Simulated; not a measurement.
# Charge state 0 of Zn_Al in AlN (P6_3mc), part 2 of 2

One charge state (0) of a substitutional impurity in AlN (P6_3mc), run in a cell of 72 host atoms with 1 Al taken out and 1 Zn put in.

Plane-wave PAW DFT, r2SCAN; relaxation and single points of a defect supercell.

So far: Starting point; Relaxation, r2SCAN.

## (3) Single point on the relaxed structure

Level of this step: plane-wave PAW DFT, r2SCAN; single point of a neutral defect supercell on the structure relaxed with r2SCAN; PAW set soft_1.

The relaxed structure is kept and the sampling changed to a 2×2×2 shifted mesh. This run also reports how far each state near the gap is spread, and the spin density at the nuclei.

The sampling is now a 2×2×2 shifted mesh.

q0_M1.point/input.yaml reads:

```yaml
crystal:
  checkpoint: "../q0_M1.relax.run"
  host: checkpoint
basis:
  ecutwfc: 500
  xc_grid: 2
hamiltonian:
  xc: r2scan
  pseudopotentials: { kind: paw, paw: { folder: soft_1 } }
kpoints:
  mp_grid: { grid: [2, 2, 2], shift: [0.5, 0.5, 0.5] }
magnetization:
  spin_polarized: true
  initial_magnetization: 1
  spin_locking: { lock_magnetization: hard }
scf:
  occupations: { method: fermi_dirac, width: 0.01 }
  max_iter: 100
output:
  forces: true
  eigenvalues: true
  charged_corrections:
    epsilon: [4.49, 4.49, 4.72]
    static_epsilon: [8.15, 8.15, 9.65]
    defect_position: [0.444444, 0.555556, 0.499602]
  eigenstates: { localisation: true }
  populations: true
  efg: {}
checkpoint:
  read: "../q0_M1.relax.run"
  write: "../q0_M1.point.run"
  compress: false
  write_wavefunctions: false
  write_every: 100000
```

Run with:

```
$ dft run input.yaml --threads 4 --pin off --max-ram 7536MiB --backend cpu --events-out ev --progress --plain --runs-dir out
```

Numbers of over 12 decimals in the logs are rounded to 6 here.

What it wrote:

```text
[...]
crystal.checkpoint: the structure is that of <dir>, a `relax` run, at its step 8: its result, under r2scan at a charge of 0 e; 72 atoms read, 0 with a starting moment; crystal.structure_sha256 for this input is
[...]
Crystal: 72 atoms, lattice volume = 748.907 Å³
Basis set: ecut = 500 eV, 18913 PW (Γ), exchange–correlation on 144×144×150 points (8 copies of the dense FFT grid, shifted against one another)
Bands: 221, of which v1, the nominal top of the filled ones, is band 149 counted from 1 (148 counted from 0)
Symmetry: 1 space group operations
[...]
k-points: 4 of 8 (time reversal used)
[...]
Stability of the state it starts from, as read at its close in the collinear treatment: not read, because the mixer in use, unlike msr1, does not test its closes by its own steps (another_mixer); its run was given moments
Starting moments: Σ|m| = 1 μB on 72 of 72 sites; this step starts from the density that it was given
[...]
SCF iter  10: F=-36205.855006 eV  HF=-36205.855006 eV  |F-HF|=2.41e-9  |Δ(HF+E_count)|=   5.02e-9  Δρ=5.77e-7 (↑5.77e-7 ↓5.71e-7)  dr2=6.91e-9  dr2_τ=6.46e-11  dr2_m=5.36e-11  M=1.000 μB ∫|m|=1.168 μB  ethr=6.14e-12  ⟨swp⟩=3.0  Hψ=3004  notcnv=0
SCF 1 converged in 10 iterations: F = -36205.855006 eV  dr2 = 6.91e-9
[...]
this state was not tested for a lower state beside it, because the mixer in use, unlike msr1, does not test its closes by its own steps (another_mixer; see scf.mixing.algorithm and scf.lower_state_search)
SCF converged after 10 iterations
Magnetization: 1.0000 μB (149.0000 up, 148.0000 down)
Absolute magnetization: 1.1748 μB (∫|ρ↑−ρ↓|, with the PAW one-centre terms)
[...]
Per-site moments (μB) at R_I (Å): [(8.770325912994508e-6, 0.778111), (-0.000166966, 0.763587), (0.00138609, 0.778124), [... 69 left out ...]
Free energy (F): -36205.855006 eV
[...]
Internal energy: -36205.854997 eV  (E = F + TS)
E sigma→0 (E₀):  -36205.855002 eV
Entropy (-TS):   -0.000009 eV (-0.000 meV/atom)
Fermi energy:    7.255889 (↑ 9.774250, ↓ 7.255888) eV
[...]
--- Forces (eV/Å), atoms counted from 1 ---
  atom   1  Al     0.02515746    -0.02031220    -0.02308415
  atom   2  Al    -0.04837452    -0.00310828    -0.01500118
  [... 6 atoms left out ...]
  atom   9  Al     0.02953441    -0.02170056    -0.02580985
  [... 1 atom left out ...]
  atom  11  N      0.01341518     0.01866807    -0.00818605
  [... 1 atom left out ...]
  atom  13  Al     0.03785772    -0.01251492    -0.00411489
  [... 19 atoms left out ...]
  atom  33  Al     0.03782366    -0.00498398    -0.03669009
  atom  34  Zn    -0.01842181     0.02310413     0.00742051
  atom  35  N      0.07485941    -0.05227276     0.01741248
  atom  36  N     -0.03738435     0.02129685     0.02903922
  [... 3 atoms left out ...]
  atom  40  N     -0.02469862    -0.00294206     0.03581345
  atom  41  Al     0.03373627    -0.00334339    -0.00387572
  [... 1 atom left out ...]
  atom  43  N     -0.00425667    -0.02866587    -0.01948874
  [... 29 atoms left out ...]
  max |Σ_I F_I| component: 4.16e-3 eV/Å
--- PAW observables at the nuclei: V_zz in 10²¹ V/m², potentials from the cell's mean, atoms counted from 1 ---
  [... 16 lines on atoms farther from the defect left out ...]
  atom   9  Al V_zz =    +0.360966   η = 0.2322   by run symmetry: allowed
            electrostatic potential = -1230.939378 V   contact ρ = 10108.212248 e/Å³   contact ρ_s (e/Å³): all electrons +0.011038, valence +0.007509
  [... 2 lines on atoms farther from the defect left out ...]
  atom  11  N  V_zz =    +1.876146   η = 0.4166   by run symmetry: allowed
[...]
atom  13  Al V_zz =    +1.161206   η = 0.4630   by run symmetry: allowed
[...]
atom  33  Al V_zz =    +0.369077   η = 0.5856   by run symmetry: allowed
[...]
atom  34  Zn V_zz =   +13.079456   η = 0.0230   by run symmetry: allowed
[...]
atom  35  N  V_zz =    +2.036839   η = 0.3877   by run symmetry: allowed
[...]
atom  36  N  V_zz =    +0.092772   η = 0.0979   by run symmetry: allowed
[...]
atom  40  N  V_zz =    +8.066794   η = 0.0012   by run symmetry: allowed
[...]
atom  41  Al V_zz =    +0.396797   η = 0.2316   by run symmetry: allowed
[...]
atom  43  N  V_zz =    +2.010728   η = 0.3856   by run symmetry: allowed
[...]
--- Band table (eV; the first three rows and the last of 8) ---
[...]
[... further k-points left out ...]
--- Löwdin populations: 72 sites ---
  site symbol       q [e]    m [muB]
     0     Al      1.8657    -0.0008
     1     Al      1.8797    -0.0027
  [... 6 atoms left out ...]
     8     Al      1.8876    -0.0009
  [... 1 atom left out ...]
    10      N      6.1577     0.0778
  [... 1 atom left out ...]
    12     Al      1.8766    -0.0146
  [... 19 atoms left out ...]
    32     Al      1.8874    -0.0011
    33     Zn     10.4456     0.0299
    34      N      6.1530     0.0891
    35      N      6.0721     0.0040
  [... 3 atoms left out ...]
    39      N      5.9448     0.5199
    40     Al      1.8876    -0.0011
  [... 1 atom left out ...]
    42      N      6.1538     0.0863
  [... 29 atoms left out ...]
  spilling = 0.008491 (of n_electrons = 297.000000)
```

The job ended after 3.3 min (4 threads of Arm Neoverse V1, shared host; peak memory 4.7 GiB; 13 min of CPU time).

The column dr2 measures how far the density is from self-consistency, as an energy; F and HF (Harris–Foulkes) agree once it is small.

Under r2SCAN at a 2×2×2 shifted mesh the largest force component on this structure is 0.07 eV/Å.

From eigenstates.tsv, first k-point; energies on the run's zero. The participation number counts the atoms that a state is spread over, of 72; bands count from 0.

```
spin  band  energy (eV)  occupation  participation  largest share on  share
down   142        6.468        1.00           43.4               N71   0.04
down   143        6.498        1.00           37.1               N36   0.08
down   144        6.601        1.00           38.1               N27   0.06
down   145        6.645        1.00           35.6               N11   0.07
down   146        6.820        1.00           16.7               N11   0.15
down   147        7.049        1.00            8.7               N35   0.24
down   148        7.384        0.00            6.2               N40   0.36
down   149       12.923        0.00           67.2              Al61   0.02
down   150       12.950        0.00           65.6              Al38   0.03
down   151       13.065        0.00           68.8              Zn34   0.02
down   152       13.202        0.00           64.0              Al22   0.03
  up   143        6.460        1.00           41.7               N52   0.05
  up   144        6.570        1.00           36.7               N43   0.07
  up   145        6.603        1.00           39.8               N67   0.05
  up   146        6.681        1.00           20.9               N11   0.15
  up   147        6.778        1.00           28.9               N43   0.12
  up   148        6.948        1.00            9.3               N35   0.23
  up   149       12.917        0.00           67.4              Al61   0.02
  up   150       12.945        0.00           65.9              Al38   0.03
  up   151       13.037        0.00           68.3              Zn34   0.02
  up   152       13.192        0.00           64.3              Al22   0.03
  up   153       13.241        0.00           63.8              Al29   0.03
```

Under r2SCAN at the first k-point of a 2×2×2 shifted mesh, the highest filled state is spin down, spread over 9 of 72 atoms, and the lowest empty one, 0.34 eV above it, is spin down, spread over 6 of 72 atoms.

Valence electrons by atom (Löwdin), nearest atoms first, with the excess over far atoms of the same element, which can also hold differences between inequivalent host sites (the log counts sites from 0):

```
atom  distance from the centre (Å)  electrons  excess
Zn34                          0.07     10.446       -
 N35                          1.98      6.153   0.086
 N43                          1.99      6.154   0.087
 N11                          1.99      6.158   0.091
 N40                          2.03      5.945  -0.122
Al33                          3.06      1.887   0.023
Al41                          3.06      1.888   0.023
 Al9                          3.07      1.888   0.023
```

The largest moments in the atoms' spheres: N40 0.35, Zn34 0.07, N35 0.06, N43 0.06, N11 0.05, N15 0.04 μB.

Contact couplings A = (2/3) μ0 ge μB gN μN ρs / (2S h), for each element's most abundant magnetic isotope:

```
atom  isotope  distance from the centre (Å)  contact spin density (e/Å³)  A (MHz)
Zn34     67Zn                          0.07                        -1.10    -45.6
 N40      14N                          2.03                        0.501     24.0
Al37     27Al                          3.09                       -0.120    -20.7
Al13     27Al                          3.09                       -0.119    -20.6
Al45     27Al                          3.09                       -0.119    -20.6
Al38     27Al                          4.97                       0.0250      4.3
Al58     27Al                          3.11                      -0.0241     -4.2
Al26     27Al                          3.11                      -0.0237     -4.1
Al42     27Al                          3.12                      -0.0227     -3.9
Al66     27Al                          3.12                      -0.0210     -3.6
```

From the caveats of place-levels on the r2SCAN run of this state at a 2×2×2 shifted mesh, each cut to its opening words:

- charge 0 (1 μB): flagged: stability check not made

## (4) Results

```
charge                                                                 : 0
total moment                                                           : 1.00 μB, locked in the input
energy gained in the first finished relaxation of this state as set up : 2.54 eV, from the randomly displaced start
largest displacement from the ideal sites                              : 0.13 Å
neighbours of Zn34                                                     : N 1.97, N 1.97, N 1.97, N 2.10, N 3.00, Al 3.01, Al 3.01, Al 3.01 Å
move of Zn34 off its site                                              : 0.07 Å
highest filled state at the first k-point                              : spin down, spread over 9 of 72 atoms
lowest empty state at the first k-point                                : 0.34 eV above it, spin down, spread over 6 of 72 atoms
largest moment in an atom's sphere                                     : 0.35 μB on N40
largest contact hyperfine coupling                                     : -46 MHz (67Zn, Zn34)
```

What this shows: At charge 0 the cell relaxes by 2.54 eV from its start (a figure that depends in part on that start) in its first finished relaxation; after the last one (r2SCAN) atoms stand up to 0.13 Å from the ideal sites; at the first k-point the highest filled state is spread over 9 of 72 atoms and the lowest empty one lies 0.34 eV above it. place-levels (r2SCAN) holds charge 0 at 1 μB, and puts (+1/0) at -0.03 eV (with band filling) and (0/−1) at 0.57 eV above the valence top, with a gap of 4.88 eV. The energy fell by 2.539 eV from the randomly displaced start; against the sites as typed, N40 ends farthest off, by 0.13 Å, once the mean shift is taken out. Keep in mind: r2SCAN makes the gap too small and tends to spread out bound carriers.

[Logs are printed without paths, hosts, clocks, repeated set-up lines and the standing remarks that a program may print on its own settings, such as how far it seeks lower states.]

[Hosts, paths, dates, database ids (printed as entryN), source tags and the programs' standing remarks are cut or masked in the printed files.]

[A defect's name tells the site on which it was built; relaxed atoms can leave that site.]

[For some hosts the program warned that the k-mesh of the response run may be too coarse for force constants and the static dielectric constant; such warnings are not shown here.]
